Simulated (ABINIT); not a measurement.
# TlCl (Pm-3m): G0W0 with and without spin-orbit coupling

Is the spin-orbit change of the gap of TlCl (Pm-3m) the same in DFT and in GW?

Calculated with ABINIT 10.8.3; PBE and many-body steps on it, plane waves.

The database entry behind the starting cell differs from later determinations by our own check (0.1 to 0.3 % short, probably kX units), so it need not match the best structure at ambient conditions.

## Step 1: Starting point

Symmetry: Pm-3m, No. 221, cubic system. The conventional cell has a = 3.834 Å, b = 3.834 Å, c = 3.834 Å, α = 90.00°, β = 90.00°, γ = 90.00°. Tl has 8 Cl at 3.32 Å nearest. Nearest to Cl lie 8 Tl at 3.32 Å. Farther neighbours and most contacts between anions are not listed.

The cell and positions come from the Crystallography Open Database and are kept as given unless a step says otherwise. Spin-orbit coupling is left out unless a step names it.

## Step 2: Empty states on the mesh, 4×4×4 mesh, 70 bands

This step: ABINIT 10.8.3; DFT, PBE, plane waves, norm-conserving pseudopotentials.

The sums over transitions need many empty states on a uniform mesh; this step solves for them.

run.abi reads:

```
acell 3*1.0 Angstrom
rprim 
  3.834000000000 0.000000000000 0.000000000000
  0.000000000000 3.834000000000 0.000000000000
  0.000000000000 0.000000000000 3.834000000000
ntypat 2
znucl 81 17
natom 2
typat 1 2
xred 
  0.000000000000 0.000000000000 0.000000000000
  0.500000000000 0.500000000000 0.500000000000
pp_dirpath "pseudos"
pseudos "Tl.upf, Cl.upf"
ecut 34
ngkpt 4 4 4
nshiftk 1
shiftk 0 0 0
kptopt 1
chksymbreak 0
iscf -2
irdden 1
istwfk *1
nband 70
nbdbuf 6
tolwfr 1e-09
nstep 60
prtvol 0
indata_prefix "in"
outdata_prefix "out"
tmpdata_prefix "tmp"
```

Command:

```sh
$ OMP_NUM_THREADS=1 mpirun -n 8 abinit run.abi > log
```

Numbers of over 12 decimals in the logs are rounded to 6 here.

Output:

```text
.Version 10.8.3 of ABINIT. v10.8.2 released Aug 2026.

 Symmetries : space group Pm -3 m (#221); Bravais cP (primitive cubic)
[... echo of the input left out ...]
== DATASET  1 ==================================================================
-   mpi_nproc: 8, omp_nthreads: 1 (-1 if OMP is not activated)
-    --> not optimal distribution: autoparal keyword recommended in input file <--

--- !DatasetInfo
iteration_state: {dtset: 1, }
dimensions: {natom: 2, nkpt: 10, mband: 70, nsppol: 1, nspinor: 1, nspden: 1, mpw: 3695, }
cutoff_energies: {ecut:  34.0, pawecutdg:  -1.0, }
[...]
1.49852    1.49852    1.54415    1.70757    1.74247    1.74247    1.75639    1.75639
   1.75639    1.82588    1.82588    1.82588    1.86886    1.86886    1.93791    1.94028
   1.94028    1.94028    1.97738    2.03330    2.03334    2.03347
 prteigrs : prtvol=0 or 1, do not print more k-points.

== END DATASET(S) ==============================================================
================================================================================

 -outvars: echo values of variables after computation  --------
            nband          70
             nkpt          10
          spgroup         221
 [... the other variables as echoed above ...]

 Calculation completed.
```

It took 13 s on 8 MPI ranks of Arm Neoverse V2, shared host; peak memory 0.52 GiB.

Numbers from this step:

```
gap                                                           : 2.082 eV
k of the valence top                                          : 0.5, 0, 0
k of the conduction bottom                                    : 0.5, 0, 0
least direct gap                                              : 2.082 eV
k points computed                                             : 10
lowest point of the top converged band, above the valence top : 46.37 eV
```

On this mesh the gap is 2.082 eV.

The density comes from a self-consistent run that is not shown.

## Step 3: Screening, 4×4×4 mesh, 64 bands, screening to 119.7 eV

The RPA dielectric matrix is built and inverted for each q.

This step: RPA screening on PBE, plane waves, norm-conserving pseudopotentials.

run.abi, as its differences from that of step 2:

```diff
@@ -20,10 +20,11 @@
 chksymbreak 0
-iscf -2
-irdden 1
 istwfk *1
-nband 70
-nbdbuf 6
-tolwfr 1e-09
-nstep 60
-prtvol 0
+occopt 1
+irdwfk 1
+optdriver 3
+nband 64
+ecuteps 4.4
+inclvkb 0
+awtr 1
+symchi 1
 indata_prefix "in"
```

Output:

```text
.Version 10.8.3 of ABINIT. v10.8.2 released Aug 2026.

 Symmetries : space group Pm -3 m (#221); Bravais cP (primitive cubic)
[... echo of the input left out ...]
== DATASET  1 ==================================================================
-   mpi_nproc: 8, omp_nthreads: 1 (-1 if OMP is not activated)

--- !DatasetInfo
iteration_state: {dtset: 1, }
dimensions: {natom: 2, nkpt: 10, mband: 64, nsppol: 1, nspinor: 1, nspden: 1, mpw: 3695, }
cutoff_energies: {ecut:  34.0, pawecutdg:  -1.0, }
electrons: {nelect:   2.80000000E+01, charge:   0.00000000E+00, occopt:   1.00000000E+00, tsmear:   1.00000000E-02, }

 SCREENING: Calculation of the susceptibility and dielectric matrices

 Based on a program developped by R.W. Godby, V. Olevano, G. Onida, and L. Reining.
 Incorporated in ABINIT by V. Olevano, G.-M. Rignanese, and M. Torrent.
.Using double precision arithmetic ; gwpc =  8

[... cell and pseudopotentials left out ...]
--------------------------------------------------------------------------------

 ==== K-mesh for the wavefunctions ====
 Number of points in the irreducible wedge :    10
[... list of points left out ...]
 Together with 48 symmetry operations and time-reversal symmetry
 yields    64 points in the full Brillouin Zone.

 ==== Q-mesh for the screening function ====
 Number of points in the irreducible wedge :    10
[... list of points left out ...]
 Together with 48 symmetry operations and time-reversal symmetry
 yields    64 points in the full Brillouin Zone.

 setmesh: FFT mesh size selected  =    25x   25x   25
          total number of points  =        15625

 vcoul_init : cutoff-mode = AUXILIARY_FUNCTION
 q-points for optical limit:   1
     1)      0.000010    0.000020    0.000030

- screening: taking advantage of time-reversal symmetry
- Maximum band index for partially occupied states nbvw = 14
- Remaining bands to be divided among processors   nbcw = 50
- Number of bands treated by each node ~6

 Number of electrons calculated from density =   28.0000; Expected =   28.0000
 average of density, n =  0.073622
 r_s =    1.4801
 omega_plasma =   26.1733 [eV]

 calculating chi0 at frequencies [eV] :
  1    0.000000E+00    0.000000E+00
  2    0.000000E+00    2.617328E+01

--------------------------------------------------------------------------------
  q-point number  1        q = ( 0.000000, 0.000000, 0.000000) [r.l.u.]
--------------------------------------------------------------------------------
[... chi0 elements left out ...]
 For q-point:  0.000010 0.000020 0.000030
  dielectric constant =   5.7263
  dielectric constant without local fields =   6.7151

  Average fulfillment of the sum rule on Im[epsilon] for q-point    1 :     52.66  [%]
[... wings left out ...]
  q-point number  2        q = ( 0.250000, 0.000000, 0.000000) [r.l.u.]
--------------------------------------------------------------------------------
[... chi0 elements left out ...]
  Average fulfillment of the sum rule on Im[epsilon] for q-point    2 :     71.48  [%]

 [... 8 further q-points ...]
```

Elapsed: 7.9 s, on 8 MPI ranks; peak memory 1.1 GiB.

This step gave:

```yaml
eps_infinity_with_local_fields_on_this_mesh_along_the_program_s_q_direction: 5.726
the_same_without_local_fields: 6.715
plasma_frequency: 26.17 eV
plane_waves_in_the_screening_matrix: 171
```

Local fields lower ε∞ by 15 %. On a Γ-centred mesh this coarse the value itself is usually too large, while a short band sum pulls it down.

## Step 4: Scalar-relativistic

The self-energy is evaluated for the states that the input lists, and the levels follow from it, in one-shot runs by the linearised quasiparticle equation.

This step: G0W0 on PBE, plane waves, norm-conserving pseudopotentials.

run.abi, as its differences from that of step 3:

```diff
@@ -23,8 +23,17 @@
 irdwfk 1
-optdriver 3
+optdriver 4
 nband 64
+gwcalctyp 0
+ecutsigx 34
+symsigma 1
+nkptgw 2
+kptgw 
+  0.5000000000 0.0000000000 0.0000000000
+  0.0000000000 0.0000000000 0.0000000000
+bdgw 
+  12 17
+  12 16
 ecuteps 4.4
-inclvkb 0
-awtr 1
-symchi 1
+irdscr 1
+ppmodel 1
 indata_prefix "in"
```

Output:

```text
.Version 10.8.3 of ABINIT. v10.8.2 released Aug 2026.

 Symmetries : space group Pm -3 m (#221); Bravais cP (primitive cubic)
[... echo of the input left out ...]
== DATASET  1 ==================================================================
-   mpi_nproc: 8, omp_nthreads: 1 (-1 if OMP is not activated)

--- !DatasetInfo
iteration_state: {dtset: 1, }
dimensions: {natom: 2, nkpt: 10, mband: 64, nsppol: 1, nspinor: 1, nspden: 1, mpw: 3695, }
cutoff_energies: {ecut:  34.0, pawecutdg:  -1.0, }
electrons: {nelect:   2.80000000E+01, charge:   0.00000000E+00, occopt:   1.00000000E+00, tsmear:   1.00000000E-02, }

 SIGMA: Calculation of the GW corrections

 Based on a program developped by R.W. Godby, V. Olevano, G. Onida, and L. Reining.
 Incorporated in ABINIT by V. Olevano, G.-M. Rignanese, and M. Torrent.
.Using double precision arithmetic ; gwpc =  8

[... cell and pseudopotentials left out ...]
--------------------------------------------------------------------------------

 ==== K-mesh for the wavefunctions ====
 Number of points in the irreducible wedge :    10
[... list of points left out ...]
 Together with 48 symmetry operations and time-reversal symmetry
 yields    64 points in the full Brillouin Zone.

 ==== Q-mesh for screening function ====
 Number of points in the irreducible wedge :    10
[... list of points left out ...]
 Together with 48 symmetry operations and time-reversal symmetry
 yields    64 points in the full Brillouin Zone.

 vcoul_init : cutoff-mode = AUXILIARY_FUNCTION
 q-points for optical limit:   1
     1)      0.000010    0.000020    0.000030
 setmesh: FFT mesh size selected  =    40x   40x   40
          total number of points  =        64000

 Number of electrons calculated from density =   28.0000; Expected =   28.0000
 average of density, n =  0.073622
 r_s =    1.4801
 omega_plasma =   26.1733 [eV]

 === KS Band Gaps ===
  >>>> For spin  1
   Minimum direct gap =   2.0816 [eV], located at k-point      :   0.5000  0.0000  0.0000
   Fundamental gap    =   2.0816 [eV], Top of valence bands at :   0.5000  0.0000  0.0000
                                       Bottom of conduction at :   0.5000  0.0000  0.0000
 SIGMA fundamental parameters:
 PLASMON POLE MODEL  1
 number of plane-waves for SigmaX                 3695
 number of plane-waves for SigmaC and W            171
 number of plane-waves for wavefunctions          3695
 number of bands                                    64
 number of independent spin polarizations            1
 number of spinorial components                      1
 number of k-points in IBZ                          10
 number of q-points in IBZ                          10
 number of symmetry operations                      48
 number of k-points in BZ                           64
 number of q-points in BZ                           64
 number of frequencies for dSigma/dE                 9
 frequency step for dSigma/dE [eV]                0.25
 number of omega for Sigma on real axis              0
 max omega for Sigma on real axis  [eV]           0.00
 zcut for avoiding poles [eV]                     0.10

 EPSILON^-1 parameters (SCR file):
 dimension of the eps^-1 matrix on file            171
 dimension of the eps^-1 matrix used               171
 number of plane-waves for wavefunctions          3695
 number of bands                                    64
 number of q-points in IBZ                          10
 number of frequencies                               2
 number of real frequencies                          1
 number of imag frequencies                          1

 matrix elements of self-energy operator (all in [eV])

 Perturbative Calculation

--- !SelfEnergy_ee
iteration_state: {dtset: 1, }
kpoint     : [   0.500,    0.000,    0.000, ]
spin       : 1
KS_gap     :    2.082
QP_gap     :    3.174
Delta_QP_KS:    1.093
data: !SigmaeeData |
     Band     E0 <VxcDFT>   SigX SigC(E0)      Z dSigC/dE  Sig(E)    E-E0       E
       12   3.031 -14.475 -18.756   3.250   0.781  -0.281 -15.280  -0.805   2.227
       13   3.031 -14.475 -18.756   3.250   0.781  -0.281 -15.280  -0.805   2.227
       14   4.127 -14.751 -17.532   1.986   0.799  -0.251 -15.387  -0.635   3.492
       15   6.209  -9.276  -5.793  -2.935   0.835  -0.197  -8.819   0.457   6.666
       16  10.684 -10.266  -5.606  -3.542   0.829  -0.207  -9.340   0.926  11.610
       17  10.684 -10.266  -5.606  -3.542   0.829  -0.207  -9.340   0.926  11.610

--- !SelfEnergy_ee
iteration_state: {dtset: 1, }
kpoint     : [   0.000,    0.000,    0.000, ]
spin       : 1
KS_gap     :    9.325
QP_gap     :   10.697
Delta_QP_KS:    1.371
data: !SigmaeeData |
     Band     E0 <VxcDFT>   SigX SigC(E0)      Z dSigC/dE  Sig(E)    E-E0       E
       12   2.600 -13.758 -18.142   3.278   0.781  -0.281 -14.621  -0.864   1.737
       13   2.600 -13.758 -18.142   3.278   0.781  -0.281 -14.621  -0.864   1.737
       14   2.600 -13.758 -18.142   3.278   0.781  -0.281 -14.621  -0.864   1.737
       15  11.926  -8.940  -4.482  -3.846   0.830  -0.205  -8.432   0.508  12.433
       16  11.926  -8.940  -4.482  -3.846   0.830  -0.205  -8.432   0.508  12.433

== END DATASET(S) ==============================================================
================================================================================

 -outvars: echo values of variables after computation  --------
           etotal      0.0000000000E+00
            nband          64
             nkpt          10
          spgroup         221
 [... the other variables as echoed above ...]

 Calculation completed.
```

Elapsed: 4.3 s, on 8 MPI ranks; peak memory 0.94 GiB.

This step gave:

```
G0W0 gap on the points computed              : 3.174 eV
starting gap on the mesh                     : 2.082 eV
k of the valence top                         : 0.5, 0, 0
k of the conduction bottom                   : 0.5, 0, 0
Z at the valence top                         : 0.799
Z at the conduction bottom                   : 0.835
least direct G0W0 gap on the computed points : 3.174 eV
```

The gap on the mesh goes from 2.08 eV to 3.17 eV, a correction of +1.09 eV.

## Step 5: Empty states on the mesh, 4×4×4 mesh, 140 bands

This step: DFT, PBE with spin-orbit coupling, plane waves, norm-conserving pseudopotentials.

run.abi, as its differences from that of step 4:

```diff
@@ -15,2 +15,3 @@
 ecut 34
+nspinor 2
 ngkpt 4 4 4
@@ -20,20 +21,10 @@
 chksymbreak 0
+iscf -2
+irdden 1
 istwfk *1
-occopt 1
-irdwfk 1
-optdriver 4
-nband 64
-gwcalctyp 0
-ecutsigx 34
-symsigma 1
-nkptgw 2
-kptgw 
-  0.5000000000 0.0000000000 0.0000000000
-  0.0000000000 0.0000000000 0.0000000000
-bdgw 
-  12 17
-  12 16
-ecuteps 4.4
-irdscr 1
-ppmodel 1
+nband 140
+nbdbuf 12
+tolwfr 1e-09
+nstep 60
+prtvol 0
 indata_prefix "in"
```

Output:

```text
.Version 10.8.3 of ABINIT. v10.8.2 released Aug 2026.

 Symmetries : space group Pm -3 m (#221); Bravais cP (primitive cubic)
[... echo of the input left out ...]
== DATASET  1 ==================================================================
-   mpi_nproc: 8, omp_nthreads: 1 (-1 if OMP is not activated)
-    --> not optimal distribution: autoparal keyword recommended in input file <--

--- !DatasetInfo
iteration_state: {dtset: 1, }
dimensions: {natom: 2, nkpt: 10, mband: 140, nsppol: 1, nspinor: 2, nspden: 1, mpw: 3695, }
cutoff_energies: {ecut:  34.0, pawecutdg:  -1.0, }
[...]
1.86898    1.86898    1.86898    1.86898    1.93820    1.93820    1.94044    1.94044
   1.94044    1.94044    1.94044    1.94044    1.97782    1.97782    2.00914    2.00914
   2.00914    2.00914    2.00937    2.01012
 prteigrs : prtvol=0 or 1, do not print more k-points.

== END DATASET(S) ==============================================================
================================================================================

 -outvars: echo values of variables after computation  --------
            nband         140
             nkpt          10
          spgroup         221
 [... the other variables as echoed above ...]

 Calculation completed.
```

Wall time 84 s (8 MPI ranks); peak memory 0.71 GiB.

This step gave:

- gap: 1.599 eV
- k of the valence top: 0.5, 0, 0
- k of the conduction bottom: 0.5, 0.5, 0.5
- least direct gap: 1.899 eV
- k points computed: 10
- lowest point of the top converged band, above the valence top: 46.31 eV

On this mesh the gap is 1.599 eV.

The density comes from a self-consistent run that is not shown, made with spin-orbit coupling and fully relativistic files.

## Step 6: Screening, 4×4×4 mesh, 128 bands, screening to 119.7 eV

This step: RPA screening on PBE with spin-orbit coupling, plane waves, norm-conserving pseudopotentials.

run.abi, as its differences from that of step 5:

```diff
@@ -21,10 +21,11 @@
 chksymbreak 0
-iscf -2
-irdden 1
 istwfk *1
-nband 140
-nbdbuf 12
-tolwfr 1e-09
-nstep 60
-prtvol 0
+occopt 1
+irdwfk 1
+optdriver 3
+nband 128
+ecuteps 4.4
+inclvkb 0
+awtr 1
+symchi 1
 indata_prefix "in"
```

Output:

```text
.Version 10.8.3 of ABINIT. v10.8.2 released Aug 2026.

 Symmetries : space group Pm -3 m (#221); Bravais cP (primitive cubic)
[... echo of the input left out ...]
== DATASET  1 ==================================================================
-   mpi_nproc: 8, omp_nthreads: 1 (-1 if OMP is not activated)

--- !DatasetInfo
iteration_state: {dtset: 1, }
dimensions: {natom: 2, nkpt: 10, mband: 128, nsppol: 1, nspinor: 2, nspden: 1, mpw: 3695, }
cutoff_energies: {ecut:  34.0, pawecutdg:  -1.0, }
electrons: {nelect:   2.80000000E+01, charge:   0.00000000E+00, occopt:   1.00000000E+00, tsmear:   1.00000000E-02, }

 SCREENING: Calculation of the susceptibility and dielectric matrices

 Based on a program developped by R.W. Godby, V. Olevano, G. Onida, and L. Reining.
 Incorporated in ABINIT by V. Olevano, G.-M. Rignanese, and M. Torrent.
.Using double precision arithmetic ; gwpc =  8

[... cell and pseudopotentials left out ...]
--------------------------------------------------------------------------------

 ==== K-mesh for the wavefunctions ====
 Number of points in the irreducible wedge :    10
[... list of points left out ...]
 Together with 48 symmetry operations and time-reversal symmetry
 yields    64 points in the full Brillouin Zone.

 ==== Q-mesh for the screening function ====
 Number of points in the irreducible wedge :    10
[... list of points left out ...]
 Together with 48 symmetry operations and time-reversal symmetry
 yields    64 points in the full Brillouin Zone.

 setmesh: FFT mesh size selected  =    25x   25x   25
          total number of points  =        15625

 vcoul_init : cutoff-mode = AUXILIARY_FUNCTION
 q-points for optical limit:   1
     1)      0.000010    0.000020    0.000030

- screening: taking advantage of time-reversal symmetry
- Maximum band index for partially occupied states nbvw = 28
- Remaining bands to be divided among processors   nbcw = 100
- Number of bands treated by each node ~12

 Number of electrons calculated from density =   28.0000; Expected =   28.0000
 average of density, n =  0.073622
 r_s =    1.4801
 omega_plasma =   26.1733 [eV]

 calculating chi0 at frequencies [eV] :
  1    0.000000E+00    0.000000E+00
  2    0.000000E+00    2.617328E+01

--------------------------------------------------------------------------------
  q-point number  1        q = ( 0.000000, 0.000000, 0.000000) [r.l.u.]
--------------------------------------------------------------------------------
[... chi0 elements left out ...]
 For q-point:  0.000010 0.000020 0.000030
  dielectric constant =   6.1941
  dielectric constant without local fields =   7.2705

  Average fulfillment of the sum rule on Im[epsilon] for q-point    1 :     54.10  [%]
[... wings left out ...]
  q-point number  2        q = ( 0.250000, 0.000000, 0.000000) [r.l.u.]
--------------------------------------------------------------------------------
[... chi0 elements left out ...]
  Average fulfillment of the sum rule on Im[epsilon] for q-point    2 :     76.22  [%]

 [... 8 further q-points ...]
```

It took 59 s on 8 MPI ranks; peak memory 2.5 GiB.

Numbers from this step:

- ε∞ with local fields, on this mesh, along the program's q direction: 6.194
- the same without local fields: 7.271
- plasma frequency: 26.17 eV
- plane waves in the screening matrix: 171

(Part 1 of 2 ends here.)

[Paths, hosts, dates, memory and timing lines, banners, echoed tables and standing remarks are left out of the program output.]

[Logs are printed without paths, hosts, clocks, repeated set-up lines and the standing remarks that a program may print on its own settings, such as how far it seeks lower states.]

[Runs of the session that timed out or met a known fault of the program may be left out.]

[Hosts, paths, dates, database ids (printed as entryN), source tags and the programs' standing remarks are cut or masked in the printed files.]

[G0W0 gaps are taken among the corrected bands and points alone; a level outside them can change the order at an edge.]

[Where the unnamed code stands beside ABINIT at settings called matched, ABINIT's density can come from a denser mesh and the files from another edition; pairs whose starting gaps differed by over 0.03 eV were left out, so agreement reads better than it is.]
